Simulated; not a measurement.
## NiTe (model structure): what the settings do to the optical spectrum

How far do the settings move the optical read-outs of NiTe (model structure)? The cell was made here by substitution or stacking, whether or not such a phase is known.

Main program and level: unnamed code; DFT, PBE, plane-wave PAW, default files, scalar-relativistic, independent-particle optical response without local fields.

In doubt: warnings of the run leave room for a lower electronic state (step 2), so energies may not be the lowest and differences between runs may mislead.

## 1. The starting structure

The cell holds 4 atoms: 2 Te and 2 Ni. Cell: a = 3.922 Å, b = 3.922 Å, c = 29.921 Å, α = 90.0°, β = 90.0°, γ = 90.0°. All Se replaced by Te in a single layer of NiSe. Vacuum lies along c. The height across the vacuum is the one that the program set for its solve, not the one typed.

Coordinates:

```cif
data_structure
_symmetry_space_group_name_H-M 'P 1'
_symmetry_Int_Tables_number 1
_cell_length_a 3.9217
_cell_length_b 3.9217
_cell_length_c 29.9206
_cell_angle_alpha 90.000
_cell_angle_beta 90.000
_cell_angle_gamma 90.000
_cell_volume 460.17
loop_
_atom_site_label
_atom_site_type_symbol
_atom_site_fract_x
_atom_site_fract_y
_atom_site_fract_z
_atom_site_occupancy
Te1 Te 0.00000 0.00000 0.36647 1
Te2 Te 0.50000 0.50000 0.26419 1
Ni3 Ni 0.50000 0.00000 0.31533 1
Ni4 Ni 0.00000 0.50000 0.31533 1
```

## 2. Relaxation

Spectra hang on bond lengths, so the cell is first brought to its minimum.

This step: DFT, PBE, plane-wave PAW, default files, scalar-relativistic, relaxation.

The input, input.yaml:

```yaml
crystal:
  lattice:
    - [3.92167935, 0.0, 0.0]
    - [0.0, 3.92167935, 0.0]
    - [0.0, 0.0, 18.86977547]
  atoms:
    - { symbol: Te, position: [0.0, 0.0, 0.58109025] }
    - { symbol: Te, position: [0.5, 0.5, 0.41890975] }
    - { symbol: Ni, position: [0.5, 0.0, 0.5], spin: 1.0 }
    - { symbol: Ni, position: [0.0, 0.5, 0.5], spin: 1.0 }
  periodic: [true, true, false]
magnetization:
  spin_polarized: true
kpoints:
  mp_grid: { grid: [7, 7, 1] }
scf:
  occupations: { method: fermi_dirac, width: 0.05 }
hamiltonian:
  xc: pbe
  pseudopotentials: { kind: paw }
output:
  forces: true
  stress: true
relax:
  f_tol: 0.02
  max_steps: 50
  cell: {}
```

Run with:

```console
dft run input.yaml --threads 4 --pin off --max-ram 8192MiB --backend cpu --events-out ev --progress --plain --runs-dir out
```

Numbers of over 12 decimals in the logs are rounded to 6 here.

The program printed:

```text
[...]
cell:  # Å, volume = 396.2452 Å³
    - [3.639123, 0, 0]
    - [0, 3.639123, 0]
    - [0, 0, 29.920619]
  atoms:
    - { symbol: Te, position: [0, 0, 0.374676] }
    - { symbol: Te, position: [0.500000, 0.500000, 0.255985] }
    - { symbol: Ni, position: [0.500000, 0, 0.315331] }
    - { symbol: Ni, position: [0, 0.500000, 0.315331] }
[key lines of the parts left out:]
SCF converged after 11 iterations
Magnetization: 0.4017 μB (34.2008 up, 33.7992 down)
Free energy (F): -25639.866935 eV
Fermi energy:    -4.632271 eV
P = ½ c Tr σ = -0.0229 N/m
```

Run time: 2.1 min. Hardware: 4 threads of Intel Xeon Platinum 8259CL at 2.50GHz (Skylake/Cascade Lake), shared host; peak memory 1.1 GiB.

With the open boundary the program solves in a cell lengthened to 29.9 Å along the normal; volumes below are of that cell.

Step by step:

```csv
step,energy less that of the first step (eV),largest force component (eV/Å),volume (Å³)
1,0.0000,0.4835,460.17
2,-0.0258,0.0996,459.39
3,-0.0422,0.0126,451.32
4,-0.0815,0.1334,441.29
5,-0.1438,0.2837,419.39
6,-0.1684,0.4248,388.72
7,-0.1875,0.0293,399.43
8,-0.1887,0.0063,396.25
9*,-0.1853,0.0063,396.25
```

Relaxation steps marked * repeat the geometry before them on a plane-wave basis chosen anew for their cell, so energy and pressure can jump there.

The run keeps the 16 symmetry operations that it works with, so distortions that break them were not tested.

```csv
cell as run,before,after,change
a (Å),3.922,3.639,-7.2 %
b (Å),3.922,3.639,-7.2 %
```

The atoms that moved most (Å, along periodic axes as changes of fractional coordinates times the final cell, across vacuum about the mean position):

```csv
atom,dx,dy,dz,length
Te2,0.000,0.000,-0.245,0.245
Te1,0.000,0.000,0.245,0.245
```

Final coordinates:

```cif
data_structure
_symmetry_space_group_name_H-M 'P 1'
_symmetry_Int_Tables_number 1
_cell_length_a 3.6391
_cell_length_b 3.6391
_cell_length_c 29.9206
_cell_angle_alpha 90.000
_cell_angle_beta 90.000
_cell_angle_gamma 90.000
_cell_volume 396.25
loop_
_atom_site_label
_atom_site_type_symbol
_atom_site_fract_x
_atom_site_fract_y
_atom_site_fract_z
_atom_site_occupancy
Te1 Te 0.00000 0.00000 0.37468 1
Te2 Te 0.50000 0.50000 0.25599 1
Ni3 Ni 0.50000 0.00000 0.31533 1
Ni4 Ni 0.00000 0.50000 0.31533 1
```

The relaxation ends with a largest force component of 0.0063 eV/Å.

## 3. Spectrum

The spectrum is a sum over vertical transitions between filled and empty bands at the fixed density, so many empty bands are needed.

This step: DFT, PBE, plane-wave PAW, default files, scalar-relativistic, independent-particle optical response without local fields.

input.yaml, the sections that differ from step 2:

```yaml
crystal:
  lattice:
    - [3.6391228547, 0.0, 0.0]
    - [0.0, 3.6391228547, 0.0]
    - [0.0, 0.0, 18.55]
  atoms:
    - { symbol: Te, position: [0.0, 0.0, 0.5957222313] }
    - { symbol: Te, position: [0.5, 0.5, 0.4042777687] }
    - { symbol: Ni, position: [0.5, 0.0, 0.5], spin: 1.0 }
    - { symbol: Ni, position: [0.0, 0.5, 0.5], spin: 1.0 }
kpoints:
  mp_grid: { grid: [10, 10, 1] }
output:
  optics:
    e_range: [0, 12]
    de: 0.05
    sigma: 0.05
    drude_damping: 0.05
    nscf_kmesh: { grid: [18, 18, 1] }
    bands: { spectra_wanted_up_to: 12 }
# magnetization, scf, hamiltonian: as in step 2
# relax: removed
```

The program printed:

```text
[...]
Crystal: 4 atoms, lattice volume = 245.662 Å³
Basis set: ecut = 420 eV, 4749 PW (Γ)
Bands: 42, of which v1, the nominal top of the filled ones, is band 34 counted from 1 (33 counted from 0)
[...]
k-points: 21 of 100
[...]
SCF 1 converged in 14 iterations: F = -25639.848026 eV  dr2 = 1.03e-12
[...]
SCF converged after 14 iterations
Magnetization: 0.5108 μB (34.2554 up, 33.7446 down)
[...]
Free energy (F): -25639.848026 eV
[...]
Fermi energy:    1.046248 eV
[...]
(head of the table of spectra)
# intraband_term = drude
# n_periodic_directions = 2
# eps1_interband_at_0(xx yy zz xy xz yz) = 22.478621 22.478621 4.619210 0.000000 0.000000 0.000000
# eps1_interband_at_0_completed(xx yy zz) = 22.543374 22.543374 4.683352
# k_sum = mesh_cells
# eps2_relative_error = 0.0013
# drude_weight_relative_error = 0.0033
# eps1_interband_at_0_relative_error = 0.0043
# f_sum_interband_n_eff(xx yy zz) = 22.924305 22.924305 23.931666
# f_sum_interband_n_eff_momentum_only(xx yy zz) = 14.880910 14.880910 15.213081
# fermi_ev = 1.033777
# fermi_mp_grid = 18 18 1
# fermi_mp_shift = 0 0 0
# occupation_method = fermi_dirac
# smearing_width_ev = 5e-2
# drude_damping_ev = 5e-2
# drude_plasma_energy_squared_ev2(xx yy zz xy xz yz) = 4.582725 4.582725 0.000000 0.000000 0.000000 0.000000
# drude_plasma_energy_ev(xx yy zz) = 2.140730 2.140730 0.000000
# f_sum_intraband_n_eff(xx yy zz) = 0.816482 0.816482 0.000000
# f_sum_n_eff(xx yy zz) = 23.740787 23.740787 23.931666 of n_electrons = 68.000000
```

Run time: 2.5 min. Hardware: 4 threads; peak memory 3 GiB; 8.6 min of CPU time.

This step gave:

* magnetization: 0.5108 μB
* absolute magnetization: 0.5760 μB
* site moments: 0.01329, 0.01329, 0.2332, 0.2332 μB
* strongest absorbance peak: 7.373 eV
* peak absorbance: 18.03 %
* bands summed: 80
* spectra valid up to: 17.73 eV
* program's estimate of the k-sum error in Im epsilon: 0.13 %
* electrons in the f-sum: 23.74

The absorbance of the free sheet, E ∥ x or y has structure finer than the step of the table below, so its rows give means over 0.25 eV, whole bins alone (the curve runs from 0.3 to 12 eV). Peaks (eV: height): 1.500: 9.06, 2.400: 12.8, 3.550: 12.6, 4.000: 12.5, 5.050: 10.8, 7.350: 17.7, 9.450: 11.3.

Absorbance of the free sheet, E ∥ x or y against photon energy; means over each step:

```csv
photon energy (eV),"absorbance of the free sheet, E ∥ x or y (%)"
0.50,4.90
0.75,5.20
1.00,6.70
1.25,6.38
1.50,8.64
1.75,7.77
2.00,8.24
2.25,10.5
2.50,10.5
2.75,6.89
3.00,5.60
3.25,7.03
3.50,11.7
3.75,11.5
4.00,12.4
4.25,9.59
4.50,6.13
4.75,4.66
5.00,8.91
5.25,7.33
5.50,6.94
5.75,9.29
6.00,9.77
6.25,9.37
6.50,9.70
6.75,10.3
7.00,10.3
7.25,12.6
7.50,15.5
7.75,12.1
8.00,12.1
8.25,11.3
8.50,9.87
8.75,9.08
9.00,9.34
9.25,10.2
9.50,11.0
9.75,9.80
10.00,8.18
10.25,8.56
10.50,7.35
10.75,6.71
11.00,7.56
11.25,7.49
11.50,6.77
11.75,6.71
```

## 4. Uniaxial strain, x -4.0 %

How does the response follow a deformation of the cell?

Changes to input.yaml since step 3:

```diff
@@ -2,3 +2,3 @@
   lattice:
-    - [3.6391228547, 0.0, 0.0]
+    - [3.4935579405, 0.0, 0.0]
     - [0.0, 3.6391228547, 0.0]
```

The program printed:

```text
[...]
Crystal: 4 atoms, lattice volume = 235.835 Å³
Basis set: ecut = 420 eV, 4599 PW (Γ)
Bands: 42, of which v1, the nominal top of the filled ones, is band 34 counted from 1 (33 counted from 0)
[...]
k-points: 36 of 100
[...]
SCF 1 converged in 14 iterations: F = -25639.789577 eV  dr2 = 2.22e-12
[...]
SCF converged after 14 iterations
Magnetization: 0.4414 μB (34.2207 up, 33.7793 down)
[...]
Free energy (F): -25639.789577 eV
[...]
Fermi energy:    1.346446 eV
[...]
(head of the table of spectra)
# intraband_term = drude
# n_periodic_directions = 2
[...]
# eps1_interband_at_0_completed(xx yy zz) = 25.723825 31.562710 4.712223
# k_sum = mesh_cells
# eps2_relative_error = 0.0013
# drude_weight_relative_error = 0.0037
# eps1_interband_at_0_relative_error = 0.0087
# f_sum_interband_n_eff(xx yy zz) = 23.057956 23.058315 24.079986
# f_sum_interband_n_eff_momentum_only(xx yy zz) = 14.709009 14.849152 15.216686
# fermi_ev = 1.337002
# fermi_mp_grid = 18 18 1
# fermi_mp_shift = 0 0 0
# occupation_method = fermi_dirac
# smearing_width_ev = 5e-2
# drude_damping_ev = 5e-2
[...]
# drude_plasma_energy_ev(xx yy zz) = 2.180412 2.163093 0.000000
# f_sum_intraband_n_eff(xx yy zz) = 0.813151 0.800284 0.000000
# f_sum_n_eff(xx yy zz) = 23.871107 23.858599 24.079986 of n_electrons = 68.000000
```

The job ended after 4.4 min (4 threads; peak memory 4.7 GiB; 15 min of CPU time).

Numbers from this step:

* magnetization: 0.4414 μB
* absolute magnetization: 0.5016 μB
* site moments: 0.01198, 0.01198, 0.1972, 0.1972 μB
* strongest absorbance peak: 7.574 eV
* peak absorbance: 16.66 %
* bands summed: 79
* spectra valid up to: 17.83 eV
* electrons in the f-sum: 23.87

The atoms keep their fractional positions in the strained cell; they aren't relaxed.

The strongest peak goes from 7.37 to 7.57 eV, at 1.8 times the base run's time.

## 5. What came out

```yaml
strongest_absorbance_peak: 7.37 eV
peak_absorbance: 18.0 %
```

In the base run the highest peak of the absorbance, the carriers’ rise at the lowest energies apart, is 18.0 % of normally incident light, at 7.37 eV (E ∥ x, up to 12 eV). The carriers' damping of 0.05 eV is typed, not computed; it shapes the response at the lowest energies. Spin-orbit coupling is left out although heavy atoms are present. The magnetic state comes from one start and need not be the lowest. In the base run the cell is 18.6 Å high, and the in-plane polarisability is (ε − 1) times that height over 4π; a run in another cell uses its own height. The Fermi-Dirac width of 0.05 eV acts as an electron temperature of 580 K in the carriers' term.

[Logs are printed without paths, hosts, clocks, repeated set-up lines and the standing remarks that a program may print on its own settings, such as how far it seeks lower states.]

[Hosts, paths, dates, database ids (printed as entryN), source tags and the programs' standing remarks are cut or masked in the printed files.]
